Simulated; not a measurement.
# Formation energy and levels of the substitutional impurity P_Si in SiC (F-43m)

Wanted: the transition levels of a substitutional impurity in SiC (F-43m), from a cell of 54 host atoms with 1 Si taken out and 1 P put in.

Calculated with an electronic-structure code; place-levels on r2SCAN runs: charge-transition levels and formation energies with image-charge correction and potential alignment at the atomic sites; PAW set soft_1.

**What experiment says.**

For SiC, cubic 3C zincblende (literature value), “Insight into the structural, elastic and electronic properties of a new orthorhombic 6O-SiC polytype” (2020, pmc:7200658) quotes earlier work: band gap (indirect gap) 2.4 eV [literature value; measurement temperature and method not stated].

### 1. The structure

The cell holds 54 atoms: 26 Si, 27 C and 1 P. Its edges and angles: a = 9.242 Å, b = 9.242 Å, c = 9.242 Å, α = 60.0°, β = 60.0°, γ = 60.0°. It derives from SiC (space group F-43m). Nearest the centre at fractional (0.333, 0.667, 0.667): P35 at 0.00 Å, C30 at 1.89 Å, C34 at 1.89 Å, C36 at 1.89 Å, C18 at 1.89 Å, Si25 at 3.08 Å, Si23 at 3.08 Å, Si13 at 3.08 Å.

As a file:

```xyz
54
Lattice="0.0000 6.5349 6.5349 6.5349 0.0000 6.5349 6.5349 6.5349 0.0000" Properties=species:S:1:pos:R:3 pbc="T T T"
Si    0.0000    0.0000    0.0000
C     1.0891    1.0891    1.0891
Si    2.1783    2.1783    0.0000
C     3.2674    3.2674    1.0891
Si    4.3566    4.3566    0.0000
C     5.4457    5.4457    1.0891
Si    2.1783    0.0000    2.1783
C     3.2674    1.0891    3.2674
Si    4.3566    2.1783    2.1783
C     5.4457    3.2674    3.2674
Si    6.5349    4.3566    2.1783
C     7.6240    5.4457    3.2674
Si    4.3566    0.0000    4.3566
C     5.4457    1.0891    5.4457
Si    6.5349    2.1783    4.3566
C     7.6240    3.2674    5.4457
Si    8.7132    4.3566    4.3566
C     9.8023    5.4457    5.4457
Si    0.0000    2.1783    2.1783
C     1.0891    3.2674    3.2674
Si    2.1783    4.3566    2.1783
C     3.2674    5.4457    3.2674
Si    4.3566    6.5349    2.1783
C     5.4457    7.6240    3.2674
Si    2.1783    2.1783    4.3566
C     3.2674    3.2674    5.4457
Si    4.3566    4.3566    4.3566
C     5.4457    5.4457    5.4457
Si    6.5349    6.5349    4.3566
C     7.6240    7.6240    5.4457
Si    4.3566    2.1783    6.5349
C     5.4457    3.2674    7.6240
Si    6.5349    4.3566    6.5349
C     7.6240    5.4457    7.6240
P     8.7132    6.5349    6.5349
C     9.8023    7.6240    7.6240
Si    0.0000    4.3566    4.3566
C     1.0891    5.4457    5.4457
Si    2.1783    6.5349    4.3566
C     3.2674    7.6240    5.4457
Si    4.3566    8.7132    4.3566
C     5.4457    9.8023    5.4457
Si    2.1783    4.3566    6.5349
C     3.2674    5.4457    7.6240
Si    4.3566    6.5349    6.5349
C     5.4457    7.6240    7.6240
Si    6.5349    8.7132    6.5349
C     7.6240    9.8023    7.6240
Si    4.3566    4.3566    8.7132
C     5.4457    5.4457    9.8023
Si    6.5349    6.5349    8.7132
C     7.6240    7.6240    9.8023
Si    8.7132    8.7132    8.7132
C     9.8023    9.8023    9.8023
```

Known beforehand: the electronic dielectric constant, 7.06, and the static one, 10.43, computed on the host (DFPT, PBEsol, on the r2SCAN cell), and a cell off the functional's own equilibrium shifts the ionic part.

The cell's shortest repeat is 9.2 Å.

### 2. What was run first

Levels follow from differences of total energies between charge states, each relaxed by itself.

Each atom starts 0.05 Å or so off its site in a random direction: a symmetric start keeps its symmetry, and would miss off-centre moves and Jahn–Teller distortions. Forces are taken on a 2×2×2 shifted mesh. The cell holds 1 electron more than the neutral one, with a uniform background that keeps it neutral on the whole.

The sampling was tested on the host first: at the k-points planned (1x1x1 shifted 0.25 0.25 0.25) its energy lies 0.119 eV an atom from the dense-mesh value, so the final energies take a denser sampling.

One of the inputs; charge, spin and start change from state to state.

Input file qm1.relax/input.yaml:

```yaml
crystal:
  lattice:
    - [0.0, 2.17829624, 2.17829624]
    - [2.17829624, 0.0, 2.17829624]
    - [2.17829624, 2.17829624, 0.0]
  atoms:
    - { symbol: Si, position: [0.0, 0.0, 0.0] }
    - { symbol: C, position: [0.25, 0.25, 0.25] }
  supercell: [3, 3, 3]
  defects: [{ substitution: { at: 34, symbol: P } }]
total_charge: -1
basis:
  ecutwfc: 500
  xc_grid: 2
hamiltonian:
  xc: r2scan
  pseudopotentials: { kind: paw, paw: { folder: soft_1 } }
kpoints:
  mp_grid: { grid: [2, 2, 2], shift: [0.5, 0.5, 0.5] }
scf:
  occupations: { method: fixed }
  max_iter: 60
output:
  forces: true
  charged_corrections: { epsilon: 7.06, static_epsilon: 10.43 }
relax:
  f_tol: 0.02
  max_steps: 80
  random_displacement: { amplitude: 0.05, seed: 6994 }
checkpoint:
  write: "../qm1.relax.run"
  compress: false
  write_wavefunctions: true
  write_every: 100000
```

Command:

```sh
$ dft run input.yaml --threads 4 --pin off --max-ram 7536MiB --backend cpu --events-out ev --progress --plain --runs-dir out
```

The run of this state that the levels use, under r2SCAN:

Input file qm1.point/input.yaml:

```yaml
crystal:
  checkpoint: "../qm1.relax.run"
  host: checkpoint
total_charge: -1
basis:
  ecutwfc: 500
  xc_grid: 2
hamiltonian:
  xc: r2scan
  pseudopotentials: { kind: paw, paw: { folder: soft_1 } }
kpoints:
  mp_grid: { grid: [2, 2, 2], shift: [0.5, 0.5, 0.5] }
scf:
  occupations: { method: fixed }
  max_iter: 60
output:
  forces: true
  eigenvalues: true
  charged_corrections:
    epsilon: 7.06
    static_epsilon: 10.43
    defect_position: [0.333333, 0.666667, 0.666667]
  eigenstates: { localisation: true }
  populations: true
  band_densities: [{ bands: [v1, v1] }, { bands: [c1, c1] }]
  write_density: true
  write_potential: true
  volumetric_format: npy
  elf: true
checkpoint:
  read: "../qm1.relax.run"
  write: "../qm1.point.run"
  compress: false
  write_wavefunctions: false
  write_every: 100000
```

Relaxations under r2SCAN at a 2×2×2 shifted mesh; times on 4 threads of Arm Neoverse V1, shared host:

| charge | moment (μB) | occupations | outcome | steps | largest displacement against the far atoms (Å) | time |
| --- | --- | --- | --- | --- | --- | --- |
| −1 | 0 | fixed | converged | 11 | 0.06 | 3.8 min |
| 0 | 1 | fixed | converged | 7 | 0.06 | 6.8 min |
| +1 | 0 | fixed | converged | 5 | 0.06 | 2 min |
| −1 | 2 | fixed | converged | 6 | 0.06 | 5.8 min |

Single points under r2SCAN at a 2×2×2 shifted mesh; times on 4 threads of Arm Neoverse V1, shared host:

| charge | moment (μB) | occupations | outcome | time |
| --- | --- | --- | --- | --- |
| −1 | 0 | fixed | converged | 24 s |
| 0 | 1 | fixed | converged | 57 s |
| +1 | 0 | fixed | converged | 24 s |
| −1 | 2 | fixed | converged | 53 s |

Distances (Å) from P35 to the nearest atoms after relaxation with r2SCAN:

| charge | moment (μB) | 1. | 2. | 3. | 4. | 5. | 6. |
| --- | --- | --- | --- | --- | --- | --- | --- |
| −1 | 0 | C 1.83 | C 1.83 | C 1.83 | C 1.84 | Si 3.07 | Si 3.07 |
| −1 | 2 | C 1.83 | C 1.83 | C 1.83 | C 1.85 | Si 3.07 | Si 3.07 |
| 0 | 1 | C 1.83 | C 1.83 | C 1.83 | C 1.84 | Si 3.08 | Si 3.08 |
| +1 | 0 | C 1.83 | C 1.83 | C 1.83 | C 1.83 | Si 3.09 | Si 3.09 |

### 3. Levels against the band edges, r2SCAN

A charged cell interacts with its images and the background, and its potential has another zero than the host's. place-levels removes the first by a point-charge model, screened by the static dielectric constant since the ions have relaxed around the charge, and the second by comparing potentials at atoms far from the defect.

The host is a run of the defect-free crystal in the same cutoffs, grids and k-points, so that basis and sampling errors cancel in part in the differences. The host is run in a cell of 2 atoms on a matching mesh. Its band edges are searched through the zone by a band path, so the gap is smaller than, or equal to, that on the mesh. Chemical potentials are energies per atom of Si (diamond) and P (black phosphorus), run with the same functional and cutoff.

Input file levels.point.yaml:

```yaml
host:
  run: host.point.run
states: [qm1.point.run, q0_M1.point.run, qp1.point.run, qm1_M2.point.run]
geometry_from:
  qm1.point.run: qm1.relax.run
  q0_M1.point.run: q0_M1.relax.run
  qp1.point.run: qp1.relax.run
  qm1_M2.point.run: qm1_M2.relax.run
  host.point.run: host.relax.run
chemical_potentials:
  Si:
    energy: -639.06578
    dataset: <sha256 of the dataset>
  P:
    energy: -759.166194
    dataset: "<sha256 of the dataset>"
epsilon: 7.06
static_epsilon: 10.43
vertical:
  - { from: qm1.point.run, to: qm1.point_neutral.run }
  - { from: qp1.point.run, to: qp1.point_neutral.run }
  - { from: qm1_M2.point.run, to: qm1_M2.point_neutral.run }
```

Command:

```sh
$ dft place-levels levels.point.yaml -- --threads 4 --pin off --max-ram 7536MiB
```

Numbers of over 12 decimals in the logs are rounded to 6 here.

The log of the run:

```text
[... repeated set-up lines and file paths are left out, and long positions are rounded to six places ...]
(+1/0) 1.761 eV above the valence edge (+2.048 eV without the band-filling correction), in the conduction band; not on the lower envelope
(0/-1) 1.742 eV above the valence edge (+2.425 eV without the band-filling correction), in the conduction band; not on the lower envelope
(+1/-1) 1.752 eV above the valence edge (+2.237 eV without the band-filling correction), in the conduction band: charges between them are lowest nowhere
formation energy of charge +1: -0.262 eV with the Fermi level at the valence edge
formation energy of charge 0: +1.499 eV with the Fermi level at the valence edge
formation energy of charge -1: +3.241 eV with the Fermi level at the valence edge
vertical -1 to 0: no energy, since no alignment is typed
  the change from vertical[0].from (qm1.point.run) to vertical[0].to (qm1.point_neutral.run): by its potential at epsilon 7.06 it stands at 0.351 0.683 0.683, with an rms radius of about 5.1 Å (2.9 2.9 2.9 Å across the planes of the cell's vectors); [...]
vertical +1 to 0: no energy, since no alignment is typed
  the change from vertical[1].from (qp1.point.run) to vertical[1].to (qp1.point_neutral.run): by its potential at epsilon 7.06 it stands at 0.353 0.687 0.687, with an rms radius of about 5.0 Å (2.9 2.9 2.9 Å across the planes of the cell's vectors); [...]
vertical -1 to 0: no energy, since no alignment is typed
  the change from vertical[2].from (qm1_M2.point.run) to vertical[2].to (qm1_M2.point_neutral.run): by its potential at epsilon 7.06 it stands at 0.344 0.676 0.677, with an rms radius of about 4.2 Å (2.4 2.4 2.4 Å across the planes of the cell's vectors); [...]
  edges by r2scan, gap 1.710 eV; the host is sampled to repeats of 18.48 Å
  the defect's cells are sampled to repeats of 18.48 Å, like sampling
  charge +1: -24195.6574 eV with its correction of +0.247 eV, at epsilon 10.43, aligned at sites: +0.0045 eV, mean over 19 atomic sites at or beyond 4.62 Å from the defect at [0.3333, 0.6667, 0.6667], with +0.000000 for the charge's moments and without [...]
  charge 0: +0.000 eV for its dipole among its images, +0.000 omitted
  charge -1: -24172.4289 eV with its correction of +0.112 eV, at epsilon 10.43, aligned at sites: +0.1300 eV, mean over 19 atomic sites at or beyond 4.62 Å from the defect at [0.3333, 0.6667, 0.6667], with +0.000000 for the charge's moments and without [...]
  charge -1: states[3] (qm1_M2.point.run) stands 0.822 eV higher, with a moment of 2.00 μB against 0.00
  of states[2] (qp1.point.run): it parts from the run at its places by a charge that spreads by about 2.9 Å along one vector (1.3 Å or more is wide), by its potential at epsilon 7.06, taken for that of held ions (one typed too small widens it), where the cell [...]
  of states[1] (q0_M1.point.run): a band-filling correction moves a carrier to the host's band edge, which changes its energy by -0.287 eV; [...]
  of states[0] (qm1.point.run): it parts from the run at its places by a charge that spreads by about 2.9 Å along one vector (1.3 Å or more is wide), by its potential at epsilon 7.06, taken for that of held ions (one typed too small widens it), where the cell [...]
  of states[3] (qm1_M2.point.run): it parts from the run at its places by a charge that spreads by about 2.4 Å along one vector (1.3 Å or more is wide), by its potential at epsilon 7.06, taken for that of held ions (one typed too small widens it), where the [...]
  of vertical[0].from (qm1.point.run): it parts from the run at its places by a charge that spreads by about 2.9 Å along one vector (1.3 Å or more is wide), by its potential at epsilon 7.06, taken for that of held ions (one typed too small widens it), where [...]
  of vertical[0].to (qm1.point_neutral.run): stability_check_not_made
  of vertical[1].from (qp1.point.run): it parts from the run at its places by a charge that spreads by about 2.9 Å along one vector (1.3 Å or more is wide), by its potential at epsilon 7.06, taken for that of held ions (one typed too small widens it), where [...]
  of vertical[1].to (qp1.point_neutral.run): stability_check_not_made
  of vertical[2].from (qm1_M2.point.run): its moments are held at its close (magnetization.spin_locking), by a field of 0.505 eV a Bohr magneton, and its energy and levels are of the state that this holds: a run that lets them go can end lower; [...]
  of vertical[2].to (qm1_M2.point_neutral.run): stability_check_not_made
```

Run time: 0.41 s. Hardware: 4 threads of Arm Neoverse V1, shared host.

Levels between the charges placed, in eV above the valence top:

|  | gap (eV) | (+1/0) | (0/−1) |
| --- | --- | --- | --- |
| r2SCAN | 1.71 | 1.76 | 1.74 |

Corrections by state:

| charge | moment (μB) | image terms and alignment (eV) | band filling (eV) | ε used | over the lowest of its charge, as the program ranks them, band filling apart (eV) |
| --- | --- | --- | --- | --- | --- |
| +1 | 0.0 | 0.247 | - | 10.43 | 0.000 |
| 0 | 1.0 | 0.000 | -0.287 | - | 0.000 |
| −1 | 0.0 | 0.112 | -0.970 | 10.43 | 0.000 |
| −1 | 2.0 | 0.110 | - | 10.43 | 0.822 |

The charged structures listed were also run neutral, and place-levels reads from each pair, by the potential or the spins, how wide the charge is by which they differ; that can be the carrier of either run.

| charge | rms radius (Å) | spread where it is widest against the cell (Å) | wide from (Å) | reading |
| --- | --- | --- | --- | --- |
| +1 | 5.0 | 2.87 | 1.31 | wide |
| −1 | 5.1 | 2.94 | 1.31 | wide |

The neutral runs of these pairs need not share the spin of the lowest neutral state, and very wide values only mean spread over the cell.

From the program's caveats on the states, each cut to its opening words:

- charge +1, −1: it parts from the run at its places by a charge that spreads by about 2.9 Å along one vector (1.3 Å or more is wide), by its potential at epsilon 7.06, taken [...]
- charge +1: its alignment with the host at atomic sites is doubtful: the mean over the far sites moves by -0.1389 eV from their farther parts to their nearer, more than [...]
- charge 0 (1 μB): a band-filling correction moves a carrier to the host's band edge, which changes its energy by -0.287 eV
- charge 0 (1 μB): its alignment with the host at atomic sites is doubtful: the mean over the far sites moves by -0.1570 eV from their farther parts to their nearer, more than [...]
- charge 0 (1 μB), −1 (2 μB): flagged: stability check not made
- charge −1: a band-filling correction moves a carrier to the host's band edge, which changes its energy by -0.970 eV
- charge −1: its alignment with the host at atomic sites is doubtful: the mean over the far sites moves by -0.1767 eV from their farther parts to their nearer, more than [...]
- charge −1 (2 μB): it parts from the run at its places by a charge that spreads by about 2.4 Å along one vector (1.3 Å or more is wide), by its potential at epsilon 7.06, taken [...]
- charge −1 (2 μB): its alignment with the host at atomic sites is doubtful: the mean over the far sites moves by -0.1633 eV from their farther parts to their nearer, more than [...]
- charge −1 (2 μB): its moments are held at its close (magnetization.spin_locking), by a field of 0.505 eV a Bohr magneton, and its energy and levels are of the state that this [...]
- charge −1 (2 μB): filled levels lie above empty ones at the fixed electron count

Formation energies (eV), elemental references (Δμ(Si) = 0.00 eV, Δμ(P) = 0.00 eV):

| charge | Fermi level at the valence top | at the conduction bottom |
| --- | --- | --- |
| +1 | -0.26 | 1.45 |
| 0 | 1.50 | 1.50 |
| −1 | 3.24 | 1.53 |

### 4. Outcome

| Item | Value |
| --- | --- |
| gap of the host | 1.71 eV (r2SCAN) |
| level (plus 1/0) | 1.76 eV above the valence top, past the conduction bottom, not a change between lowest states (2.05 eV above the valence top without the band-filling term) |
| level (0/minus 1) | 1.74 eV above the valence top, past the conduction bottom, not a change between lowest states (2.43 eV above the valence top without the band-filling term) |
| lowest of the charges placed, just above the valence top (0.02 eV) | +1 |
| lowest of the charges placed, just below the conduction bottom (0.02 eV) | +1 |
| lowest formation energy at mid-gap of the charges run, elemental references | 0.59 eV |

Of the charges placed (−1, 0 and +1), +1 is the lowest from 0.02 eV above the valence top to 0.02 eV below the conduction bottom, a gap of 1.71 eV. Charges above +1 were not placed, so these runs say nothing of levels that involve them. States placed: +1 at 0 μB; 0 at 1 μB; −1 at 0 μB and 2 μB. Other spin states or structures, where not listed, weren't placed. The program finds carriers beyond a band edge of the host and adds a band-filling term at charge −1 (-0.97 eV) and 0 (-0.29 eV); steps to such a charge show no bound level, and a defect level inside a band would be read the same way. P is taken at its element; compounds, which aren't counted here, bound the chemical potentials and would shift these formation energies. The program doubts the alignment of potentials for at least one state, a sign that the cell is small. Limits: r2SCAN makes the gap too small and tends to spread out bound carriers.

Computed beside measured:

| quantity | measured | r2SCAN |
| --- | --- | --- |
| band gap (least gap of the host) (eV) | 2.4 | 1.71 (-0.69 eV) |

Measured values from pmc:7200658 (2020).

Verdict: The band gap is off by -0.69 eV: a clear miss. Local and semilocal functionals usually give gaps below the measured ones. Zero-point and thermal motion shift the measured gap.

[Logs are printed without paths, hosts, clocks, repeated set-up lines and the standing remarks that a program may print on its own settings, such as how far it seeks lower states.]

[Hosts, paths, dates, database ids (printed as entryN), source tags and the programs' standing remarks are cut or masked in the printed files.]

[Where a table of states has a column of steps, it counts the stored structures, which are thinned; the runs took as many ionic steps or more.]

[A defect's name tells the site on which it was built; relaxed atoms can leave that site.]

[For some hosts the program warned that the k-mesh of the response run may be too coarse for force constants and the static dielectric constant; such warnings are not shown here.]
